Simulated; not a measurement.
# Al2GaN3 (Cm):V_N (site 1), thermodynamic levels from a 24-atom cell, part 2 of 2

Wanted: the transition levels of a vacancy in Al2GaN3 (Cm), from a cell of 24 host atoms with 1 N taken out.

Place-levels on LDA runs: charge-transition levels and formation energies with image-charge correction and potential alignment at the atomic sites; PAW set soft_1.

So far. Step 5 (Placing the levels, LDA, k-mesh 1x1x1 Gamma): Under LDA the gap is 3.54 eV, (+2/+1) -0.33 (outside the gap) (with band filling), (+1/0) 3.77 (outside the gap) eV. Step 6 (place-levels, LDA, k-mesh 1x1x1 quarter point): Under LDA the gap is 3.54 eV, (+2/+1) -0.22 (outside the gap), (+1/0) 3.11 eV; the stage before (LDA, at other k-points) gave a gap of 3.54 eV and levels within 0.67 eV of these.

### Step 7. place-levels, LDA, k-mesh 1x1x1 zone corner

The energy is taken again at a 1×1×1 shifted mesh, on the same structure.

The input, qp1.s2/input.yaml:

```yaml
crystal:
  checkpoint: "../qp1.relax.run"
  host: checkpoint
total_charge: 1
basis:
  ecutwfc: 420
  xc_grid: 2
hamiltonian:
  xc: lda
  pseudopotentials: { kind: paw, paw: { folder: soft_1 }, xc_functional: pbe }
kpoints:
  mp_grid: { grid: [1, 1, 1], shift: [0.5, 0.5, 0.5] }
scf:
  occupations: { method: fermi_dirac, width: 0.01 }
  max_iter: 60
output:
  forces: true
  eigenvalues: true
  charged_corrections:
    epsilon: [[4.98, 0.0, -0.08], [0.0, 4.83, 0.0], [-0.08, 0.0, 4.87]]
    static_epsilon: [[9.47, 0.0, -0.51], [0.0, 8.52, 0.0], [-0.51, 0.0, 8.8]]
    defect_position: [0.409165, 0.636662, 0.515055]
checkpoint:
  write: "../qp1.s2.run"
  compress: false
  write_wavefunctions: false
  write_every: 100000
```

Elapsed: 0.76 s, on 8 threads of Arm Neoverse V2, shared host; peak memory 0.4 GiB; 3.3 s of CPU time.

The input, levels.s2.yaml:

```yaml
host:
  run: host.s2.run
  levels_from: { run: edges.s2.run }
states: [q0_M1.s2.run, qp1.s2.run, qp2_M1.s2.run]
geometry_from:
  q0_M1.s2.run: q0_M1.relax.run
  qp1.s2.run: qp1.relax.run
  qp2_M1.s2.run: qp2_M1.relax.run
  host.s2.run: host.relax.run
chemical_potentials:
  "N":
    energy: -373.581042
    dataset: "<sha256 of the dataset>"
```

Command:

```console
> dft place-levels levels.s2.yaml -- --threads 8 --pin off --max-ram 15073MiB
```

Numbers of over 12 decimals in the logs are rounded to 6 here.

The log of the run:

```text
(+2/+1) 0.145 eV above the valence edge, 3.399 eV under the conduction edge
(+1/0) 3.082 eV above the valence edge, 0.462 eV under the conduction edge
formation energy of charge +2: +4.921 eV with the Fermi level at the valence edge
formation energy of charge +1: +5.066 eV with the Fermi level at the valence edge
formation energy of charge 0: +8.148 eV with the Fermi level at the valence edge
[...]
[... the lines on each state left out ...]
```

Run time: 0.13 s. Hardware: 8 threads.

Under LDA the gap is 3.54 eV, (+2/+1) 0.14, (+1/0) 3.08 eV; the stage before (LDA, at other k-points) gave a gap of 3.54 eV and levels within 0.36 eV of these.

### Step 8. Placing the levels, LDA, k-mesh 2x2x2 Gamma

The energy is taken again at a 2×2×2 Γ-centred mesh, on the same structure.

qp1.s3/input.yaml, as its differences from qp1.s2/input.yaml of step 7:

```diff
@@ -11,3 +11,3 @@
 kpoints:
-  mp_grid: { grid: [1, 1, 1], shift: [0.5, 0.5, 0.5] }
+  mp_grid: { grid: [2, 2, 2] }
 scf:
@@ -23,3 +23,3 @@
 checkpoint:
-  write: "../qp1.s2.run"
+  write: "../qp1.s3.run"
   compress: false
```

Wall time 1.7 s (8 threads); peak memory 1 GiB.

The input, levels.s3.yaml:

```yaml
host:
  run: host.s3.run
  levels_from: { run: edges.s3.run }
states: [q0_M1.s3.run, qp1.s3.run, qp2_M1.s3.run]
geometry_from:
  q0_M1.s3.run: q0_M1.relax.run
  qp1.s3.run: qp1.relax.run
  qp2_M1.s3.run: qp2_M1.relax.run
  host.s3.run: host.relax.run
chemical_potentials:
  "N":
    energy: -373.581042
    dataset: "<sha256 of the dataset>"
```

Command:

```console
> dft place-levels levels.s3.yaml -- --threads 8 --pin off --max-ram 15073MiB
```

The log of the run:

```text
(+2/+1) 0.247 eV beneath the valence edge, in the valence band
(+1/0) 3.028 eV above the valence edge, 0.516 eV under the conduction edge
formation energy of charge +2: +3.618 eV with the Fermi level at the valence edge
formation energy of charge +1: +3.371 eV with the Fermi level at the valence edge
formation energy of charge 0: +6.399 eV with the Fermi level at the valence edge
[...]
[... the lines on each state left out ...]
```

The job ended after 0.13 s (8 threads).

Under LDA the gap is 3.54 eV, (+2/+1) -0.25 (outside the gap), (+1/0) 3.03 eV; the stage before (LDA, at other k-points) gave a gap of 3.54 eV and levels within 0.39 eV of these.

### Step 9. place-levels, LDA, k-mesh 3x3x3 Gamma

The energy is taken again at a 3×3×3 Γ-centred mesh, on the same structure.

qp1.s4/input.yaml, as its differences from qp1.s3/input.yaml of step 8:

```diff
@@ -11,3 +11,3 @@
 kpoints:
-  mp_grid: { grid: [2, 2, 2] }
+  mp_grid: { grid: [3, 3, 3] }
 scf:
@@ -23,3 +23,3 @@
 checkpoint:
-  write: "../qp1.s3.run"
+  write: "../qp1.s4.run"
   compress: false
```

Wall time 5.5 s (8 threads); peak memory 1.1 GiB.

The input, levels.s4.yaml:

```yaml
host:
  run: host.s4.run
  levels_from: { run: edges.s4.run }
states: [q0_M1.s4.run, qp1.s4.run, qp2_M1.s4.run]
geometry_from:
  q0_M1.s4.run: q0_M1.relax.run
  qp1.s4.run: qp1.relax.run
  qp2_M1.s4.run: qp2_M1.relax.run
  host.s4.run: host.relax.run
chemical_potentials:
  "N":
    energy: -373.581042
    dataset: "<sha256 of the dataset>"
```

Command:

```console
> dft place-levels levels.s4.yaml -- --threads 8 --pin off --max-ram 15073MiB
```

The log of the run:

```text
(+2/+1) 0.252 eV beneath the valence edge, in the valence band
(+1/0) 3.148 eV above the valence edge, 0.395 eV under the conduction edge
formation energy of charge +2: +3.593 eV with the Fermi level at the valence edge
formation energy of charge +1: +3.341 eV with the Fermi level at the valence edge
formation energy of charge 0: +6.490 eV with the Fermi level at the valence edge
[...]
[... the lines on each state left out ...]
```

The job ended after 0.13 s (8 threads).

Under LDA the gap is 3.54 eV, (+2/+1) -0.25 (outside the gap), (+1/0) 3.15 eV; the stage before (LDA, at other k-points) gave a gap of 3.54 eV and levels within 0.12 eV of these.

### Step 10. Side by side

Levels between neighbouring charges, in eV above each run's own valence top:

|  | gap (eV) | (+2/+1) | (+1/0) | CPU time a state at this stage (restarts are quicker than cold starts) |
| --- | --- | --- | --- | --- |
| LDA, 2×2×2 shifted mesh | 3.54 | -0.27 | 3.26 | 34 s |
| k-mesh 1x1x1 Gamma | 3.54 | -0.33 | 3.77 | 5.8 s |
| k-mesh 1x1x1 quarter point | 3.54 | -0.22 | 3.11 | 8.6 s |
| k-mesh 1x1x1 zone corner | 3.54 | 0.14 | 3.08 | 5.8 s |
| k-mesh 2x2x2 Gamma | 3.54 | -0.25 | 3.03 | 22 s |
| k-mesh 3x3x3 Gamma | 3.54 | -0.25 | 3.15 | 80 s |

Cost of the single points in the series (mean over the states), on Arm Neoverse V2, shared host:

| setting | threads | wall time | peak memory (GiB) | SCF cycles | plane waves |
| --- | --- | --- | --- | --- | --- |
| k-mesh 1x1x1 Gamma | 8 | 1 s | 0.41 | 11 | 4951 |
| k-mesh 1x1x1 quarter point | 8 | 1.4 s | 0.49 | 11 | 4951 |
| k-mesh 1x1x1 zone corner | 8 | 1.1 s | 0.47 | 12 | 4951 |
| k-mesh 2x2x2 Gamma | 8 | 3 s | 1.1 | 10 | 4951 |
| k-mesh 3x3x3 Gamma | 8 | 10 s | 1.3 | 10 | 4951 |

### Step 11. Results

```
gap of the host                                                             : 3.54 eV (LDA)
level (plus 2/plus 1)                                                       : 0.27 eV below the valence top
level (plus 1/0)                                                            : 3.26 eV above the valence top
lowest of the charges placed, just above the valence top (0.02 eV)          : +1
lowest of the charges placed, just below the conduction bottom (0.02 eV)    : 0
lowest formation energy at mid-gap of the charges run, elemental references : 5.09 eV
```

**Reading.** Of the charges placed (0, +1 and +2), the lowest changes at 3.26 eV (+1/0) above the valence top, in a gap of 3.54 eV. Charges below 0 were not placed, so these runs say nothing of levels that involve them. States placed: +2 at 1 μB; +1 at 0 μB; 0 at 1 μB. Other spin states or structures, where not listed, weren't placed. Against the last setting (k-mesh 3x3x3 Gamma) the levels differ by up to 0.62 eV at k-mesh 1x1x1 Gamma, 0.04 eV at k-mesh 1x1x1 quarter point, 0.40 eV at k-mesh 1x1x1 zone corner, 0.12 eV at k-mesh 2x2x2 Gamma; coarse members of the series are not the defect's levels. Going from one point at (¼, ¼, ¼) to a 2×2×2 shifted mesh moves the levels that carry no band-filling term by up to 0.15 eV and formation energies against the elements by up to 0.12 eV. The program doubts the alignment of potentials for at least one state, a sign that the cell is small. What this leaves open: the images are only 5.9 Å apart; LDA makes the gap too small and tends to spread out bound carriers; where a gas molecule sets a chemical potential or the host's formation energy, its binding is uncorrected; force components of up to 0.25 eV/Å remain in a run at the final settings.

[Logs are printed without paths, hosts, clocks, repeated set-up lines and the standing remarks that a program may print on its own settings, such as how far it seeks lower states.]

[Hosts, paths, dates, database ids (printed as entryN), source tags and the programs' standing remarks are cut or masked in the printed files.]

[Where a table of states has a column of steps, it counts the stored structures, which are thinned; the runs took as many ionic steps or more.]

[A defect's name tells the site on which it was built; relaxed atoms can leave that site.]

[For some hosts the program warned that the k-mesh of the response run may be too coarse for force constants and the static dielectric constant; such warnings are not shown here.]
